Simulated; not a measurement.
# SnPHO3 (Cc): the gap under strain at three levels, part 4 of 5

Does the cheap functional get the change of gap under strain right for SnPHO3 (Cc)?

A semilocal functional, HSE06 and G0W0, plane waves, PAW. Known limits of the many-body steps: not at the basis limit; no spin-orbit coupling; coarse k mesh.

So far. Step 16 (Uniaxial along z -0.5 %: PBE): The gap is indirect, with the least direct gap 0.20 eV higher. Step 17 (Uniaxial along z -0.5 %: G0W0): The gap on the mesh goes from 3.58 eV to 5.24 eV, a correction of +1.66 eV. Between the two edge states, bare exchange in place of the xc potential would open the gap by 6.95 eV, and correlation takes back 5.29 eV. The start differs from the 3.56 eV found before because this mesh misses an edge.

## 18. Uniaxial along z -0.5 %: HSE06

This step: DFT, HSE06, plane waves, PAW; PAW set soft_1.

The input, input.yaml:

```yaml
crystal:
  lattice:
    - [3.53785, -6.1734, 0.0]
    - [3.53785, 6.1734, 0.0]
    - [-2.4064519505, 0.0, 3.9960340443]
  atoms:
    - { symbol: Sn, position: [0.035710479, 0.7589849413, 0.9440124776] }
    - { symbol: Sn, position: [0.7589849413, 0.035710479, 0.4440124776] }
    - { symbol: H, position: [0.4120496718, 0.3005916102, 0.8945607786] }
    - { symbol: H, position: [0.3005916102, 0.4120496718, 0.3945607786] }
    - { symbol: P, position: [0.6385781184, 0.3652320527, 0.1084469588] }
    - { symbol: P, position: [0.3652320527, 0.6385781184, 0.6084469588] }
    - { symbol: O, position: [0.7622486478, 0.6067831838, 0.4200657007] }
    - { symbol: O, position: [0.6067831838, 0.7622486478, 0.9200657007] }
    - { symbol: O, position: [0.5658287099, 0.1425607293, 0.1731225721] }
    - { symbol: O, position: [0.1425607293, 0.5658287099, 0.6731225721] }
    - { symbol: O, position: [0.7928853685, 0.3992664872, 0.9166615122] }
    - { symbol: O, position: [0.3992664872, 0.7928853685, 0.4166615122] }
kpoints:
  mp_grid: { grid: [2, 2, 4] }
  band_path:
    path:
      - [0.0, 0.0, 0.0]
      - [0.0, 0.0, -0.5]
      - [-0.48091929, 0.48091929, -0.5]
      - [0.48091929, 0.51908071, -0.5]
      - [0.5, 0.5, -0.5]
      - [-0.5, 0.5, 0.0]
      - [0.0, 0.5, -0.5]
      - [0.0, 0.5, 0.0]
      - [0.1, 0.1, -0.1]
      - [0.0, 0.0, -0.45]
    npoints: 1
hamiltonian:
  xc: hse06
  pseudopotentials: { kind: paw, paw: { folder: soft_1 } }
scf:
  occupations: { method: fixed }
  n_extra_bands: 8
output:
  eigenvalues: true
```

Run with:

```
dft run input.yaml --threads 2 --pin off --max-ram 92160MiB --backend cuda --events-out ev --progress --plain --runs-dir out --devices 1 --max-vram 13GiB
```

Numbers of over 12 decimals in the logs are rounded to 6 here.

Output:

```text
[...]
GPUs: using 1 of 1 available (devices: 1).
[...]
GPU FFT provider: cuFFT
GPU libraries: cuBLAS 13.8.2, cuFFT 12.4.0, cuSOLVER 12.3.4
Crystal: 12 atoms, lattice volume = 174.551 Å³
Basis set: ecut = 420 eV, 3391 PW (Γ)
Bands: 46, of which v1, the nominal top of the filled ones, is band 38 counted from 1 (37 counted from 0)
Symmetry: 2 space group operations
[...]
k-points: 9 of 16 (time reversal used)
[...]
Fermi energy:    3.975660 eV
[...]
--- Band table (eV; the first three rows and the last of 9) ---
  k-point 0: bands = [... 34 lower, 1.6903, 1.6933, 2.9246, 3.9757, 8.7451, 10.0823, 10.1421, 10.3783, ... 4 higher]
  k-point 1: bands = [... 34 lower, 1.6254, 1.9882, 2.7653, 3.6480, 8.7479, 9.3839, 10.1421, 10.7802, ... 4 higher]
  k-point 2: bands = [... 34 lower, 2.0316, 2.0316, 3.0284, 3.0284, 8.5048, 8.5048, 10.5997, 10.5997, ... 4 higher]
  k-point 8: bands = [... 34 lower, 2.0286, 2.0286, 3.0950, 3.0950, 8.5688, 8.5688, 10.0634, 10.0634, ... 4 higher]
[key lines of the parts left out:]
Free energy (F): -17007.619115 eV
```

The job ended after 31 s (1 × NVIDIA H100 80GB HBM3 (shared by 6 runs) with 2 threads of AMD EPYC 7R13 (Zen 3), shared host; peak memory 1.3 GiB; 43 s of CPU time).

This step gave:

```yaml
gap: 4.519 eV
valence_top_at: Γ
conduction_bottom_at: k = (0.000, 0.000, -0.450)
least_direct_gap: 4.769 eV
```

The gap stands +0.96 eV against PBE.

## 19. Biaxial in xy +1.0 %: relaxing the ions

This step: DFT, PBE, plane waves, PAW; PAW set soft_1.

The cell differs from the one that the last finished run ended in (a 7.115 → 7.186 Å, b 7.115 → 7.186 Å, c 4.665 → 4.694 Å).

The input, input.yaml:

```yaml
crystal:
  lattice:
    - [3.5732285, -6.235134, 0.0]
    - [3.5732285, 6.235134, 0.0]
    - [-2.43051647, 0.0, 4.0161146174]
  atoms:
    - { symbol: Sn, position: [0.034457787, 0.7578180679, 0.9413356354] }
    - { symbol: Sn, position: [0.7578180679, 0.034457787, 0.4413356354] }
    - { symbol: H, position: [0.4126314221, 0.3019055754, 0.8971543145] }
    - { symbol: H, position: [0.3019055754, 0.4126314221, 0.3971543145] }
    - { symbol: P, position: [0.6387356942, 0.3655891476, 0.1089279318] }
    - { symbol: P, position: [0.3655891476, 0.6387356942, 0.6089279318] }
    - { symbol: O, position: [0.7627878949, 0.6068206871, 0.4193320983] }
    - { symbol: O, position: [0.6068206871, 0.7627878949, 0.9193320983] }
    - { symbol: O, position: [0.565741676, 0.1428969581, 0.1735653793] }
    - { symbol: O, position: [0.1428969581, 0.565741676, 0.6735653793] }
    - { symbol: O, position: [0.7922946565, 0.3990404331, 0.9165546407] }
    - { symbol: O, position: [0.3990404331, 0.7922946565, 0.4165546407] }
kpoints:
  mp_grid: { grid: [4, 4, 6] }
hamiltonian:
  xc: pbe
  pseudopotentials: { kind: paw, paw: { folder: soft_1 } }
scf:
  occupations: { method: fermi_dirac, width: 0.02 }
relax:
  f_tol: 0.01
output:
  write_density: true
  write_potential: true
  elf: true
  volumetric_format: npy
```

Output:

```text
GPUs: using 1 of 1 available (devices: 1).
[...]
GPU FFT provider: cuFFT
GPU libraries: cuBLAS 13.8.2, cuFFT 12.4.0, cuSOLVER 12.3.4
Crystal: 12 atoms, lattice volume = 178.955 Å³
Basis set: ecut = 420 eV, 3493 PW (Γ), exchange–correlation on 100×100×64 points (8 copies of the dense FFT grid, shifted against one another)
Bands: 50, of which v1, the nominal top of the filled ones, is band 38 counted from 1 (37 counted from 0)
[...]
- { symbol: H, position: [0.301595, 0.416267, 0.396695] }
    - { symbol: P, position: [0.640396, 0.364942, 0.109199] }
    - { symbol: P, position: [0.364942, 0.640396, 0.609199] }
    - { symbol: O, position: [0.762757, 0.603796, 0.420501] }
    - { symbol: O, position: [0.603796, 0.762757, 0.920501] }
    - { symbol: O, position: [0.567696, 0.143929, 0.172525] }
    - { symbol: O, position: [0.143929, 0.567696, 0.672525] }
    - { symbol: O, position: [0.792944, 0.399236, 0.918051] }
    - { symbol: O, position: [0.399236, 0.792944, 0.418051] }
[key lines of the parts left out:]
SCF converged after 2 iterations
Free energy (F): -16999.601255 eV
Fermi energy:    6.114092 eV
```

Run time: 34 s. Hardware: 1 × NVIDIA H100 80GB HBM3 (shared by 6 runs) with 2 threads; peak memory 1.1 GiB; 53 s of CPU time.

Relaxation path:

| step | energy less that of the first step (eV) | largest force component (eV/Å) |
| --- | --- | --- |
| 1 | 0.0000 | 0.4310 |
| 2 | -0.0164 | 0.2777 |
| 3 | -0.0224 | 0.1323 |
| 4 | -0.0241 | 0.0325 |
| 5 | -0.0243 | 0.0368 |
| 6 | -0.0245 | 0.0290 |
| 7 | -0.0245 | 0.0092 |
| 8 | -0.0245 | 0.0092 |

The run keeps the 2 symmetry operations that it works with, so distortions that break them were not tested.

The atoms that moved most (Å):

| atom | dx | dy | dz | length |
| --- | --- | --- | --- | --- |
| H4 | 0.013 | 0.025 | -0.002 | 0.028 |
| H3 | 0.013 | -0.025 | -0.002 | 0.028 |
| Sn1 | -0.015 | -0.018 | -0.006 | 0.024 |
| Sn2 | -0.015 | 0.018 | -0.006 | 0.024 |
| O8 | -0.014 | 0.019 | 0.005 | 0.024 |
| O7 | -0.014 | -0.019 | 0.005 | 0.024 |
| O9 | 0.013 | -0.006 | -0.004 | 0.015 |
| O10 | 0.013 | 0.006 | -0.004 | 0.015 |

Final coordinates:

```cif
data_structure
_symmetry_space_group_name_H-M 'P 1'
_symmetry_Int_Tables_number 1
_cell_length_a 7.1864
_cell_length_b 7.1864
_cell_length_c 4.6943
_cell_angle_alpha 104.918
_cell_angle_beta 104.918
_cell_angle_gamma 120.368
_cell_volume 178.95
loop_
_atom_site_label
_atom_site_type_symbol
_atom_site_fract_x
_atom_site_fract_y
_atom_site_fract_z
_atom_site_occupancy
Sn1 Sn 0.03338 0.75378 0.93990 1
Sn2 Sn 0.75378 0.03338 0.43990 1
H3 H 0.41627 0.30159 0.89669 1
H4 H 0.30159 0.41627 0.39669 1
P5 P 0.64040 0.36494 0.10920 1
P6 P 0.36494 0.64040 0.60920 1
O7 O 0.76276 0.60380 0.42050 1
O8 O 0.60380 0.76276 0.92050 1
O9 O 0.56770 0.14393 0.17252 1
O10 O 0.14393 0.56770 0.67252 1
O11 O 0.79294 0.39924 0.91805 1
O12 O 0.39924 0.79294 0.41805 1
```

## 20. Biaxial in xy +1.0 %: PBE

The input, input.yaml:

```yaml
crystal:
  lattice:
    - [3.5732285, -6.235134, 0.0]
    - [3.5732285, 6.235134, 0.0]
    - [-2.43051647, 0.0, 4.0161146174]
  atoms:
    - { symbol: Sn, position: [0.0333826028, 0.753779744, 0.9398992589] }
    - { symbol: Sn, position: [0.753779744, 0.0333826028, 0.4398992589] }
    - { symbol: H, position: [0.4162674323, 0.3015948773, 0.8966948776] }
    - { symbol: H, position: [0.3015948773, 0.4162674323, 0.3966948776] }
    - { symbol: P, position: [0.640395668, 0.3649416323, 0.1091990803] }
    - { symbol: P, position: [0.3649416323, 0.640395668, 0.6091990803] }
    - { symbol: O, position: [0.7627572053, 0.6037957251, 0.4205007052] }
    - { symbol: O, position: [0.6037957251, 0.7627572053, 0.9205007052] }
    - { symbol: O, position: [0.5676955916, 0.1439291628, 0.1725248461] }
    - { symbol: O, position: [0.1439291628, 0.5676955916, 0.6725248461] }
    - { symbol: O, position: [0.7929444177, 0.3992359407, 0.9180512319] }
    - { symbol: O, position: [0.3992359407, 0.7929444177, 0.4180512319] }
kpoints:
  mp_grid: { grid: [4, 4, 6] }
  band_path:
    path:
      - [0.0, 0.0, 0.0]
      - [0.0, 0.0, -0.5]
      - [-0.48091929, 0.48091929, -0.5]
      - [0.48091929, 0.51908071, -0.5]
      - [0.5, 0.5, -0.5]
      - [-0.5, 0.5, 0.0]
      - [0.0, 0.5, -0.5]
      - [0.0, 0.5, 0.0]
      - [0.1, 0.1, -0.1]
      - [0.0, 0.0, -0.45]
    npoints: 1
hamiltonian:
  xc: pbe
  pseudopotentials: { kind: paw, paw: { folder: soft_1 } }
scf:
  occupations: { method: fermi_dirac, width: 0.02 }
  n_extra_bands: 8
output:
  eigenvalues: true
  forces: true
  stress: true
  write_density: true
  write_potential: true
  elf: true
  volumetric_format: npy
```

Output:

```text
[...]
GPUs: using 1 of 1 available (devices: 1).
[...]
GPU FFT provider: cuFFT
GPU libraries: cuBLAS 13.8.2, cuFFT 12.4.0, cuSOLVER 12.3.4
Crystal: 12 atoms, lattice volume = 178.955 Å³
Basis set: ecut = 420 eV, 3493 PW (Γ), exchange–correlation on 100×100×64 points (8 copies of the dense FFT grid, shifted against one another)
[...]
k-point 0: bands = [... 34 lower, 2.6122, 2.6858, 3.5056, 4.2944, 8.0873, 9.2999, 9.4651, 9.5975, ... 4 higher]
  k-point 1: bands = [... 34 lower, 2.5705, 2.8095, 3.4148, 4.1482, 8.1270, 9.1285, 9.2772, 9.9493, ... 4 higher]
  k-point 2: bands = [... 34 lower, 2.6825, 3.0719, 3.2695, 3.8716, 8.0085, 8.4298, 9.4892, 9.9160, ... 4 higher]
  k-point 33: bands = [... 34 lower, 2.9763, 2.9763, 3.5467, 3.5467, 8.0255, 8.0255, 9.3092, 9.3092, ... 4 higher]
[key lines of the parts left out:]
SCF converged after 11 iterations
Free energy (F): -16999.601255 eV
Fermi energy:    6.114084 eV
P = ⅓ Tr σ = 1.3701 GPa (13.701 kbar)
```

It took 9.2 s on 1 × NVIDIA H100 80GB HBM3 (shared by 6 runs) with 2 threads; peak memory 1.1 GiB.

Numbers from this step:

```yaml
pressure: 1.370 GPa
gap: 3.637 eV
valence_top_at: k = (0.100, 0.100, -0.100)
conduction_bottom_at: k = (0.000, 0.000, -0.450)
least_direct_gap: 3.793 eV
```

The gap is indirect, with the least direct gap 0.16 eV higher.

## 21. Biaxial in xy +1.0 %: G0W0

This step: G0W0 on PBE, plane waves, PAW; PAW set soft_1.

input.yaml, the sections that differ from step 20:

```yaml
kpoints:
  mp_grid: { grid: [2, 2, 4] }
scf:
  occupations: { method: fixed }
gw:
  n_empty_bands: 659
  ecut_chi: 140
  qp_bands: [v4, c4]
  qp_kpoints: band_edges
  screening: { model: contour_deformation }
# crystal, hamiltonian: as in step 20
# output: removed
```

Output:

```text
GPUs: using 1 of 1 available (devices: 1).
[...]
GPU FFT provider: cuFFT
GPU libraries: cuBLAS 13.8.2, cuFFT 12.4.0, cuSOLVER 12.3.4
Crystal: 12 atoms, lattice volume = 178.955 Å³
Basis set: ecut = 420 eV, 3493 PW (Γ)
Bands: 50, of which v1, the nominal top of the filled ones, is band 38 counted from 1 (37 counted from 0)
Symmetry: 2 space group operations
[...]
k-points: 9 of 16 (time reversal used)
[...]
0    42      9.5980    -8.5650    -3.8079   -13.2115  0.8042    10.4461    10.4366  root
[...]
8    39      8.0261    -7.4798    -3.3725   -11.4620  0.8205     8.6396     8.6357  root
     8    40      8.0261    -7.4798    -3.3725   -11.4620  0.8205     8.6396     8.6357  root
     8    41      9.3096    -8.3050    -3.7836   -12.9091  0.8112    10.1386    10.1302  root
     8    42      9.3096    -8.3050    -3.7836   -12.9091  0.8112    10.1386    10.1302  root
[key lines of the parts left out:]
SCF converged after 11 iterations
Free energy (F): -16999.596642 eV
Fermi energy:    4.295137 eV
```

The job ended after 36 s (1 × NVIDIA H100 80GB HBM3 (shared by 6 runs) with 2 threads; peak memory 2 GiB).

Numbers from this step:

```
bands summed                                 : 697
RPA ε∞ on this mesh (eigenvalues)            : 3.212, 3.306, 3.387
plane waves in the screening matrix          : 661
G0W0 gap on the mesh                         : 5.366 eV
k of the valence top                         : 0, 0, 0
k of the conduction bottom                   : 0, 0, -0.5
starting gap on the mesh                     : 3.668 eV
least direct G0W0 gap on the computed points : 5.559 eV
```

The gap on the mesh goes from 3.67 eV to 5.37 eV, a correction of +1.70 eV. Between the two edge states, bare exchange in place of the xc potential would open the gap by 6.98 eV, and correlation takes back 5.28 eV. The start differs from the 3.64 eV found before because this mesh misses an edge.

## 22. Biaxial in xy +1.0 %: HSE06

This step: DFT, HSE06, plane waves, PAW; PAW set soft_1.

Edit input.yaml of step 21 so:

```diff
@@ -20,4 +20,17 @@
   mp_grid: { grid: [2, 2, 4] }
+  band_path:
+    path:
+      - [0.0, 0.0, 0.0]
+      - [0.0, 0.0, -0.5]
+      - [-0.48091929, 0.48091929, -0.5]
+      - [0.48091929, 0.51908071, -0.5]
+      - [0.5, 0.5, -0.5]
+      - [-0.5, 0.5, 0.0]
+      - [0.0, 0.5, -0.5]
+      - [0.0, 0.5, 0.0]
+      - [0.1, 0.1, -0.1]
+      - [0.0, 0.0, -0.45]
+    npoints: 1
 hamiltonian:
-  xc: pbe
+  xc: hse06
   pseudopotentials: { kind: paw, paw: { folder: soft_1 } }
@@ -25,7 +38,4 @@
   occupations: { method: fixed }
-gw:
-  n_empty_bands: 659
-  ecut_chi: 140
-  qp_bands: [v4, c4]
-  qp_kpoints: band_edges
-  screening: { model: contour_deformation }
+  n_extra_bands: 8
+output:
+  eigenvalues: true
```

Output:

```text
[...]
GPUs: using 1 of 1 available (devices: 1).
[...]
GPU FFT provider: cuFFT
GPU libraries: cuBLAS 13.8.2, cuFFT 12.4.0, cuSOLVER 12.3.4
Crystal: 12 atoms, lattice volume = 178.955 Å³
Basis set: ecut = 420 eV, 3493 PW (Γ)
Bands: 46, of which v1, the nominal top of the filled ones, is band 38 counted from 1 (37 counted from 0)
Symmetry: 2 space group operations
[...]
k-points: 9 of 16 (time reversal used)
[...]
E sigma→0 (E₀):  -17007.647705 eV
Fermi energy:    3.656099 eV
[...]
--- Band table (eV; the first three rows and the last of 9) ---
  k-point 0: bands = [... 34 lower, 1.4364, 1.4486, 2.6573, 3.6561, 8.4659, 9.7492, 9.9232, 10.0641, ... 4 higher]
  k-point 1: bands = [... 34 lower, 1.3840, 1.7391, 2.5081, 3.3391, 8.4729, 9.1625, 9.8155, 10.4840, ... 4 higher]
  k-point 2: bands = [... 34 lower, 1.7808, 1.7808, 2.7582, 2.7582, 8.2829, 8.2829, 10.2691, 10.2691, ... 4 higher]
  k-point 8: bands = [... 34 lower, 1.7820, 1.7820, 2.8129, 2.8129, 8.3494, 8.3494, 9.7654, 9.7654, ... 4 higher]
[key lines of the parts left out:]
Free energy (F): -17007.647705 eV
```

It took 32 s on 1 × NVIDIA H100 80GB HBM3 (shared by 6 runs) with 2 threads; peak memory 1.3 GiB.

This step gave:

```yaml
gap: 4.607 eV
valence_top_at: Γ
conduction_bottom_at: k = (0.000, 0.000, -0.450)
least_direct_gap: 4.810 eV
```

The gap stands +0.97 eV against PBE.

## 23. Uniaxial along x -4.0 %: relaxing the ions

This step: DFT, PBE, plane waves, PAW; PAW set soft_1.

The cell differs from the one that the last finished run ended in (a 7.186 → 7.046 Å, b 7.186 → 7.046 Å, c 4.694 → 4.633 Å, α 104.9 → 103.9°, β 104.9 → 103.9°, γ 120.4 → 122.4°).

The input, input.yaml:

```yaml
crystal:
  lattice:
    - [3.396336, -6.1734, 0.0]
    - [3.396336, 6.1734, 0.0]
    - [-2.3101938725, 0.0, 4.0161146174]
  atoms:
    - { symbol: Sn, position: [0.034457787, 0.7578180679, 0.9413356354] }
    - { symbol: Sn, position: [0.7578180679, 0.034457787, 0.4413356354] }
    - { symbol: H, position: [0.4126314221, 0.3019055754, 0.8971543145] }
    - { symbol: H, position: [0.3019055754, 0.4126314221, 0.3971543145] }
    - { symbol: P, position: [0.6387356942, 0.3655891476, 0.1089279318] }
    - { symbol: P, position: [0.3655891476, 0.6387356942, 0.6089279318] }
    - { symbol: O, position: [0.7627878949, 0.6068206871, 0.4193320983] }
    - { symbol: O, position: [0.6068206871, 0.7627878949, 0.9193320983] }
    - { symbol: O, position: [0.565741676, 0.1428969581, 0.1735653793] }
    - { symbol: O, position: [0.1428969581, 0.565741676, 0.6735653793] }
    - { symbol: O, position: [0.7922946565, 0.3990404331, 0.9165546407] }
    - { symbol: O, position: [0.3990404331, 0.7922946565, 0.4165546407] }
kpoints:
  mp_grid: { grid: [4, 4, 6] }
hamiltonian:
  xc: pbe
  pseudopotentials: { kind: paw, paw: { folder: soft_1 } }
scf:
  occupations: { method: fermi_dirac, width: 0.02 }
relax:
  f_tol: 0.01
```

Output:

```text
GPUs: using 1 of 1 available (devices: 1).
[...]
GPU FFT provider: cuFFT
GPU libraries: cuBLAS 13.8.2, cuFFT 12.4.0, cuSOLVER 12.3.4
Crystal: 12 atoms, lattice volume = 168.411 Å³
Basis set: ecut = 420 eV, 3293 PW (Γ), exchange–correlation on 96×96×64 points (8 copies of the dense FFT grid, shifted against one another)
Bands: 50, of which v1, the nominal top of the filled ones, is band 38 counted from 1 (37 counted from 0)
[...]
- { symbol: H, position: [0.294035, 0.402449, 0.402923] }
    - { symbol: P, position: [0.635765, 0.365292, 0.108992] }
    - { symbol: P, position: [0.365292, 0.635765, 0.608992] }
    - { symbol: O, position: [0.766119, 0.612968, 0.415255] }
    - { symbol: O, position: [0.612968, 0.766119, 0.915255] }
    - { symbol: O, position: [0.564201, 0.139632, 0.179181] }
    - { symbol: O, position: [0.139632, 0.564201, 0.679181] }
    - { symbol: O, position: [0.788826, 0.399851, 0.908581] }
    - { symbol: O, position: [0.399851, 0.788826, 0.408581] }
[key lines of the parts left out:]
SCF converged after 6 iterations
Free energy (F): -16999.407008 eV
Fermi energy:    6.766806 eV
```

Elapsed: 19 s, on 1 × NVIDIA H100 80GB HBM3 (shared by 6 runs) with 2 threads; peak memory 0.98 GiB.

The steps of the relaxation:

| step | energy less that of the first step (eV) | largest force component (eV/Å) |
| --- | --- | --- |
| 1 | 0.0000 | 1.3377 |
| 2 | -0.1238 | 0.6997 |
| 3 | -0.1562 | 0.2190 |
| 4 | -0.1614 | 0.0848 |
| 5 | -0.1623 | 0.0559 |
| 6 | -0.1632 | 0.0201 |
| 7 | -0.1634 | 0.0087 |

Forces are held to the 2 operations that the run works with; a distortion that breaks them can't arise in this run.

The atoms that moved most (Å):

| atom | dx | dy | dz | length |
| --- | --- | --- | --- | --- |
| H3 | -0.075 | 0.014 | 0.023 | 0.079 |
| H4 | -0.075 | -0.014 | 0.023 | 0.079 |
| Sn2 | 0.064 | -0.039 | 0.002 | 0.075 |
| Sn1 | 0.064 | 0.039 | 0.002 | 0.075 |
| O8 | 0.042 | -0.017 | -0.016 | 0.048 |
| O7 | 0.042 | 0.017 | -0.016 | 0.048 |
| O11 | 0.009 | 0.026 | -0.032 | 0.043 |
| O12 | 0.009 | -0.026 | -0.032 | 0.043 |

(Continued in part 5 of 5.)

[Paths, hosts, dates, memory and timing lines, banners, echoed tables and standing remarks are left out of the program output.]

[Logs are printed without paths, hosts, clocks, repeated set-up lines and the standing remarks that a program may print on its own settings, such as how far it seeks lower states.]

[Runs of the session that timed out or met a known fault of the program may be left out.]

[Cells called generated may have been cut or substituted from an entry of the Crystallography Open Database or the Materials Project.]

[Hosts, paths, dates, database ids (printed as entryN), source tags and the programs' standing remarks are cut or masked in the printed files.]
